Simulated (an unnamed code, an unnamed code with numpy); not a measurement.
# RaF2: Seebeck coefficient, 200 K against p-type doping, fitted and tested on a withheld row

The database entry behind the starting cell is an old determination (1936), so it need not match the best structure at ambient conditions.

System: RaF2, 1 Ra and 2 F in the cell, space group Fm-3m. Cell as run: a = 4.503, b = 4.503, c = 4.503 Å, angles 60.0, 60.0, 60.0°, 3 atoms. From the study “RaF2: band edges, effective masses and transport”.

Method: DFT PBEsol, scalar-relativistic, plane waves, PAW (unnamed code). Settings shared by all rows: cutoff 540 eV, Gaussian occupations. Semilocal functionals usually give gaps that are too small, and light masses that are too light along with them. Spin–orbit coupling is left out, which can shift and split bands of the heavier elements.

Boltzmann transport in rigid bands with a constant relaxation time, without phonon drag. Mean of the diagonal.

Results; the value marked ? is withheld:

| p-type doping (cm⁻³) | Seebeck coefficient, 200 K (μV/K) |
| --- | --- |
| 1.000e17 | 1042.9 |
| 1.000e18 | 844.5 |
| 3.000e18 | ? |
| 1.000e19 | 646.1 |
| 3.000e19 | 551.6 |
| 1.000e20 | 448.1 |
| 3.000e20 | 354.2 |
| 1.000e21 | 252.8 |

**Question.** What Seebeck coefficient, 200 K should the row at p-type doping = 3.000e18 cm⁻³ hold? Fit a suitable law to the other rows.

**Law.** For a non-degenerate semiconductor the Seebeck coefficient moves by (k/e) ln 10 = 198 μV/K for each decade of carriers, a straight line in log10 n. Only rows with |S| over 200 μV/K (a picked bound, near the onset of degeneracy) and past any maximum of |S| are used. In symbols, S = c0 + c1 log10 n, with Seebeck coefficient, 200 K in μV/K.

**Fit.** Least squares on 7 rows: the means are 19.2791 for log10 n and 591.457 for the value; the sums about the means are Sxx = 11.8636 and Sxy = -2346.04. So c1 = Sxy/Sxx = -197.751 and c0 = 591.457 − c1 × 19.2791 = 4403.93.

| p-type doping (cm⁻³) | log10 n | computed | fit | computed − fit |
| --- | --- | --- | --- | --- |
| 1.000e17 | 17 | 1042.9 | 1042.16 | 0.74 |
| 1.000e18 | 18 | 844.5 | 844.41 | 0.09 |
| 1.000e19 | 19 | 646.1 | 646.66 | -0.56 |
| 3.000e19 | 19.477 | 551.6 | 552.33 | -0.73 |
| 1.000e20 | 20 | 448.1 | 448.91 | -0.81 |
| 3.000e20 | 20.477 | 354.2 | 354.58 | -0.38 |
| 1.000e21 | 21 | 252.8 | 251.16 | 1.64 |

The slope is -198 μV/K a decade, 100 % of the non-degenerate 198.

**Prediction.** At p-type doping = 3.000e18 cm⁻³, log10 n = 18.477, so the law predicts 750.08 μV/K. The computed value is 749.9 μV/K, 0.18 below the prediction (under 0.1 % of it). The row lies between fitted rows, so this is an interpolation. The miss is smaller than the rms residual of the fit, 0.84.

Measured cost of this study's runs, whether or not they are used above (unnamed code, PBEsol, RaF2, 3 atoms, k-mesh 6×6×6, cutoff 540 eV), all on 1 × NVIDIA GB200 with 16 threads of Arm Neoverse V2, shared host:

| run | dense mesh | runs | wall time |
| --- | --- | --- | --- |
| SCF | – | 2 | 1.5 to 2.6 s each |
| SCF, dense-mesh levels and bands, from a saved state | 12×12×12 | 1 | 1.9 s |
| SCF and states at listed k-points, from a saved state | – | 3 | 1.5 to 1.6 s each |

Each time is that of one step. Some steps read the files of earlier runs, which need not all be listed here.

[Hosts, paths, dates, database ids (printed as entryN), source tags and the programs' standing remarks are cut or masked in the printed files.]
